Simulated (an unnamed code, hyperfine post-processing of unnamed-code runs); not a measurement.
# From spin density to shift: 7Li in LiCrP2O7

A spin-polarised calculation (DFT, r2SCAN, plane-wave PAW, default files (PAW set soft_2), collinear spin, scalar-relativistic; the unnamed code) with all Cr moments parallel (S = 1.5 each) puts a spin density ρ↑ − ρ↓ of 0.008932 e/Å³, counted along the moments, at one Li nucleus (3 Cr through links of 97 to 105° (5) and 108° (1)). Take g = 2, spin-only moments and Θ = 0 K (a pure Curie law); γ/2π of 7Li is 16.5483 MHz/T.

**Task.** Find the contact field, the hyperfine constant and the contact shift at 330 K and 290 K, supposing that the crystal is a paramagnet with these local moments at both.

1. A spin density ρ_s carries a moment density μB ρ_s, and the contact field is B_c = (2μ₀/3) μB ρ_s. For 1 e/Å³ that is 7.769 T, so B_c = 0.06939 T.

2. With H = A S·I summed over the ions, A = γB_c/(2πS) = 16.5483 × 0.06939 / 1.5 = 0.766 MHz.

3. In a field B0 the paramagnet reaches only a fraction of saturation, M/M_sat = g μB (S + 1) B0 / [3 k_B (T − Θ)]. At 330 K this is 3.3925e-03 per tesla, or 2.39 % at 7.05 T.

4. The shift is that fraction of B_c over B0, so B0 drops out: δ = 0.06939 × 3.3925e-03 × 10⁶ = 235 ppm at 330 K.

5. At 290 K it scales by (330 − Θ)/(290 − Θ) = 1.138, to 268 ppm.

6. The sign says that the spin at the nucleus is parallel to the Cr moments, as where half-filled orbitals delocalise onto the site. Over this level and the 2 others of the session's ladder with the same moment and an open gap (any hybrids aside), the field runs from 0.0671 to 0.0731 T. Orbital and pseudocontact parts are not included.

Run time: 95 s on 4 threads of Arm Neoverse V2, shared host (unnamed code, SCF and fields at the nuclei, r2SCAN, spin-polarised, LiCrP2O7, 22 atoms, k-mesh 5×5×3, cutoff 500 eV).

[Hosts, paths, dates, database ids (printed as entryN), source tags and the programs' standing remarks are cut or masked in the printed files.]
